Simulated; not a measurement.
Records of electronic-structure calculations.

## Lattice dynamics of KCl (Pm-3m)

Symmetry: Pm-3m, No. 221, cubic system. The conventional cell has a = 3.636 Å, b = 3.636 Å, c = 3.636 Å, α = 90.00°, β = 90.00°, γ = 90.00°. Nearest to K lie 8 Cl at 3.15 Å. Nearest to Cl lie 8 K at 3.15 Å. Farther neighbours and most contacts between anions are not listed.

```
K Cl
1.0
     3.63641    0.00000    0.00000
     0.00000    3.63641    0.00000
     0.00000    0.00000    3.63641
K Cl
1 1
Direct
  0.00000 0.00000 0.00000
  0.50000 0.50000 0.50000
```

```yaml
method: DFT LDA, scalar-relativistic, plane waves, PAW; PAW set soft_1
program: unnamed code
settings_of_one_run: cutoff 420 eV, 8×8×8 k-mesh, 4×4×4 q-mesh, fixed occupations, PAW set soft 1
cost: 6 runs, 95 s in all on 4 threads of Arm Neoverse V2, shared host (the runs of this entry)
notes: The PAW files were made for PBE and serve the other functionals too. With the macroscopic field of the longitudinal modes the top of the zone-centre spectrum lies at 214 cm⁻¹, against 136 cm⁻¹ without it. These are harmonic frequencies at zero temperature: anharmonic shifts, linewidths and thermal expansion are left out.
space_group_after_relaxation_within_0p01_a: Pm-3m
volume_per_atom: 24.0 Å³
gap_on_the_k_mesh: 5.12 eV
highest_optical_mode_at_the_zone_centre_no_lo_to_term: 136 cm⁻¹
top_of_the_zone_centre_spectrum_with_the_field: 214 cm⁻¹
lowest_optical_zone_centre_mode: 136 cm⁻¹
mean_high_frequency_dielectric_constant: 2.83
mean_static_dielectric_constant: 6.99
largest_born_charge_third_of_the_trace: 1.18 e
lowest_mode_on_the_q_mesh_acoustic_modes_at_gamma_apart: 47.7 cm⁻¹
highest_frequency_on_the_path_or_at_a_solved_wavevector: 214 cm⁻¹
zero_point_energy_per_atom: 22.9 meV
heat_capacity_at_300_k: 24.2 J/(mol atoms K)
vibrational_entropy_at_300_k: 39.6 J/(mol atoms K)
debye_temperature_second_moment: 238 K
imaginary_modes_on_the_4x4x4_q_mesh: none
```

The structure is a minimum as far as tested: no mode is imaginary at the 10 irreducible wavevectors of the 4×4×4 mesh, and the softest away from the acoustic zeros lies at 48 cm⁻¹. Without the field, the optical modes at Γ form one degenerate level at 136 cm⁻¹.

[Logs are printed without paths, hosts, clocks, repeated set-up lines and the standing remarks that a program may print on its own settings, such as how far it seeks lower states.]

[Hosts, paths, dates, database ids (printed as entryN), source tags and the programs' standing remarks are cut or masked in the printed files.]
